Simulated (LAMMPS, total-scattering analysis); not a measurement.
**From input file to S(Q): liquid dimethoxyethane**

Aim: a model of liquid dimethoxyethane on cooling, with the X-ray and neutron patterns it would give.

Method: classical molecular dynamics (LAMMPS): MMFF94-type bonds, angles, torsions and radii, charges as in the data file (Halgren, J. Comput. Chem. 17, 490 (1996)) in harmonic and 12-6 forms. Composition: 49 dimethoxyethane; C 25.0, O 12.5, H 62.5 atom %; 784 atoms.

## The run

The step of 1 fs has to resolve the fastest vibration, that of H. Molecules are dropped in at random, pushed apart by a soft potential and run hot for a few ps, which mixes fast species.

data.lmp:

```
liquid dimethoxyethane

784 atoms
3 atom types
735 bonds
3 bond types
1274 angles
5 angle types
1029 dihedrals
5 dihedral types

0 20.35099 xlo xhi
0 20.35099 ylo yhi
0 20.35099 zlo zhi

Masses

1 12.0110  # C
2 15.9990  # O
3 1.0080  # H

Bond Coeffs

1 363.2 1.418
2 306.4 1.508
3 343 1.093

Angle Coeffs

1 56.21 108.58
2 37.13 108.84
3 86.14 106.93
4 71.39 108.13
5 45.77 110.55

Dihedral Coeffs

1 0.571 0.319 0.57 0
2 -0.681 0.755 0.755 0
3 0.408 1.397 0.961 0
4 -0.654 1.072 0.279 0
5 0.284 -1.386 0.314 0

Atoms # full

1 1 1 0.28000 5.5465 12.5049 11.8430 0 0 0
2 1 2 -0.56000 6.7761 12.0164 12.3622 0 0 0
3 1 1 0.28000 6.6474 11.4426 13.6688 0 0 0
4 1 1 0.28000 6.6650 12.4988 14.7810 0 0 0
5 1 2 -0.56000 7.9827 12.9421 15.1240 0 0 0
6 1 1 0.28000 8.6137 13.6915 14.0939 0 0 0
[... further atoms, bonds and angles left out ...]
```

The input, in.lmp:

```
# liquid dimethoxyethane
units real
atom_style full
boundary p p p
bond_style harmonic
angle_style harmonic
dihedral_style opls
improper_style harmonic
special_bonds lj 0 0 0.5 coul 0 0 0.75
read_data data.lmp
neigh_modify delay 0 every 1 check yes one 4000
comm_modify cutoff 12.0
timestep 0.5
thermo_style custom step time temp pe press density
thermo_modify norm yes
# push overlapping molecules apart
pair_style soft 2.6
pair_coeff * * 0.0
variable a equal ramp(1,60)
fix ad all adapt 1 pair soft a * * v_a
velocity all create 470 350590 mom yes dist gaussian
fix lim all nve/limit 0.03
fix lan all langevin 470 470 50 350591 zero yes
thermo 1000
run 3000 post no
unfix ad
pair_style lj/cut/coul/long 9.0
pair_modify mix arithmetic tail yes
pair_coeff 1 1 0.0678 3.3680   # C
pair_coeff 2 2 0.0763 3.0430   # O
pair_coeff 3 3 0.0216 2.5400   # H
kspace_style pppm 1.0e-4
thermo 100
minimize 1e-5 1e-3 300 3000
reset_timestep 0
velocity all create 470 350592 mom yes dist gaussian
thermo 1000
run 2000 post no
unfix lim
unfix lan
timestep 1
thermo 1250
fix md all nvt temp 470 470 100
run 5000 post no
unfix md
thermo 1500
fix md all nvt temp 470 400 100
run 3000 post no
unfix md
thermo 4000
fix md all nvt temp 400 400 100
run 8000 post no
unfix md
print "== production at 400 K"
dump d all custom 400 T400.traj id type xu yu zu
dump_modify d sort id format float %.3f
thermo 200
fix md all nvt temp 400 400 100
run 8000 post no
unfix md
undump d
write_dump all custom T400.dump id type xs ys zs modify sort id
thermo 1500
fix md all nvt temp 400 320 100
run 3000 post no
unfix md
thermo 4000
fix md all nvt temp 320 320 100
run 8000 post no
unfix md
print "== production at 320 K"
dump d all custom 400 T320.traj id type xu yu zu
dump_modify d sort id format float %.3f
thermo 200
fix md all nvt temp 320 320 100
run 8000 post no
unfix md
undump d
write_dump all custom T320.dump id type xs ys zs modify sort id
```

```console
$ lmp -in in.lmp -log none -nocite
```

```text
[a thinned log: between the lines shown up to 5 are left out unmarked, longer gaps are marked]
LAMMPS (22 Jul 2025 - Update 4)
Reading data file ...
  orthogonal box = (0 0 0) to (20.35099 20.35099 20.35099)
  784 atoms
  orthogonal box = (0 0 0) to (20.35099 20.35099 20.35099)
  735 bonds
  1274 angles
  1029 dihedrals
   Step          Time           Temp          PotEng         Press         Density
         0   0              470            0.84500935    -421.42262      0.87000017
      1000   500            432.7903       2.043811       14732.973      0.87000017
      2000   1000           423.00437      2.0096488      13604.811      0.87000017
      3000   1500           415.5445       1.9768737      15489.058      0.87000017
Loop time of 1.20148 s on 1 MPI rank(s) for 3000 steps with 784 atoms
PPPM initialization ...
[... 6 lines left out ...]
      3200   1600           415.5445       0.95868963     3222.6191      0.87000017
[... 6 lines left out ...]
  Force two-norm initial, final = 1094.451 12.951553
[... 6 lines left out ...]
   Step          Time           Temp          PotEng         Press         Density
[... 13 lines left out ...]
   Step          Time           Temp          PotEng         Press         Density
== production at 400 K (one thermo line in eight is kept)
   Step          Time           Temp          PotEng         Press         Density
[... 13 lines left out ...]
   Step          Time           Temp          PotEng         Press         Density
     37000   36000          329.50172      1.7889421     -2184.3866      0.87000017
Loop time of 21.2666 s on 1 MPI rank(s) for 8000 steps with 784 atoms
== production at 320 K (one thermo line in eight is kept)
   Step          Time           Temp          PotEng         Press         Density
     37000   36000          329.50172      1.7889421     -2184.3866      0.87000017
     38600   37600          300.09297      1.8352374     -1173.1528      0.87000017
     40200   39200          320.09175      1.7565457      1089.8129      0.87000017
     41800   40800          316.3918       1.7819816      885.33995      0.87000017
     43400   42400          314.75797      1.8582752      2545.9624      0.87000017
     45000   44000          312.20642      1.8298911     -361.61269      0.87000017
Loop time of 21.3709 s on 1 MPI rank(s) for 8000 steps with 784 atoms
```

Run time: 2.1 min on 1 thread of Arm Neoverse V2, on a shared host, peak memory 0.15 GiB.

## Analysis

The totals are in Faber–Ziman form. Below 4 Å⁻¹ the partials are summed on the cell's own reciprocal vectors (from 0.31 Å⁻¹) and folded with a Gaussian of σ = 0.07 Å⁻¹; above it they are transforms of g(r) out to 10.2 Å, tapered over the last 40 %. X-rays take neutral-atom form factors, neutrons coherent lengths (C 6.6472, O 5.8037, H 6.6681 fm). Hydrogen is taken as deuterium. G(r) = 4πrρ₀[g(r) − 1] carries the resolution of a Lorch-windowed transform up to 25 Å⁻¹. The patterns are simulated, not measured. Fixed charges and no polarisation: packing, hydrogen bonds, ion pairing where there are ions, and mobility carry the force field's bias. Each stop is averaged over 20 or 21 frames.

| T (K) | state | density (g/cm³) | first clear X-ray maximum (Å⁻¹) | its height (X-ray) | first clear neutron maximum (Å⁻¹) | its height (neutron) | held | D over the elements, rough (10⁻⁹ m²/s) |
| --- | --- | --- | --- | --- | --- | --- | --- | --- |
| 400 | liquid | 0.870 | 1.50 | 3.69 | 1.54 | 1.96 | volume, 0.2 GPa mean | 4.3 (C) |
| 320 | liquid | 0.870 | 1.49 | 3.56 | 1.57 | 1.94 | volume, 0.1 GPa mean | 2.2 (C) |

X-ray S(Q):

```csv
Q (Å⁻¹),400 K,320 K
0.8,-0.03,-0.05
1.1,1.24,1.05
1.4,3.33,3.43
1.7,2.54,2.67
2.0,0.82,0.76
2.3,0.33,0.34
2.6,0.38,0.38
2.9,0.49,0.54
3.2,0.58,0.57
3.5,0.61,0.58
3.8,0.66,0.67
4.1,0.70,0.70
4.4,0.78,0.79
4.7,0.92,0.92
5.0,1.16,1.16
5.3,1.45,1.46
5.6,1.61,1.60
5.9,1.55,1.54
6.2,1.32,1.33
6.5,1.06,1.06
6.8,0.82,0.82
7.1,0.65,0.65
7.4,0.57,0.56
7.7,0.58,0.58
8.0,0.70,0.70
8.3,0.90,0.89
8.6,1.09,1.10
8.9,1.21,1.21
```

At 320 K the maxima of S(Q), Q in Å⁻¹ (height), are X-ray: 1.49 (3.56), 5.66 (1.61), 9.10 (1.23), 13.99 (1.24); neutron: 1.57 (1.94), 3.24 (1.00), 6.83 (1.14), 12.87 (1.10). Its shells:

```
pair  first peak (Å)  g there  first minimum (Å)  g there                neighbours              kind  X-ray weight (f = Z)  neutron weight
 C–H            1.09     29.6               1.40     0.00  2.5 H per C, 1.0 C per H  within molecules                  0.19            0.32
 C–O            1.43     35.5               1.82     0.00  1.0 O per C, 2.0 C per O  within molecules                  0.31            0.06
 C–C            1.52      7.8               1.92     0.00                       0.5  within molecules                  0.23            0.06
 H–H            1.77      4.1               2.04     0.23                       1.6  within molecules                  0.04            0.40
 O–H            2.07      9.8               2.34     0.35  5.1 H per O, 1.0 O per H  within molecules                  0.13            0.14
```

The tapered transform alone would put 3.57 at the X-ray maximum of 1.49 Å⁻¹, where the reciprocal vectors give 3.56; the two routes agree.

**Reading.** From 400 to 320 K the sample stays a liquid at fixed density. Distances within molecules give the sharpest pair functions, and with hydrogen they rule the neutron S(Q) at high Q: C–H 1.09 Å, C–O 1.43 Å, C–C 1.52 Å, H–H 1.77 Å and O–H 2.07 Å (first peaks only). No H sits on O, N or F, so there are no conventional hydrogen bonds; the first peak of S(Q) reflects the packing of whole molecules.

[Logs are printed without paths, hosts, clocks, repeated set-up lines and the standing remarks that a program may print on its own settings, such as how far it seeks lower states.]
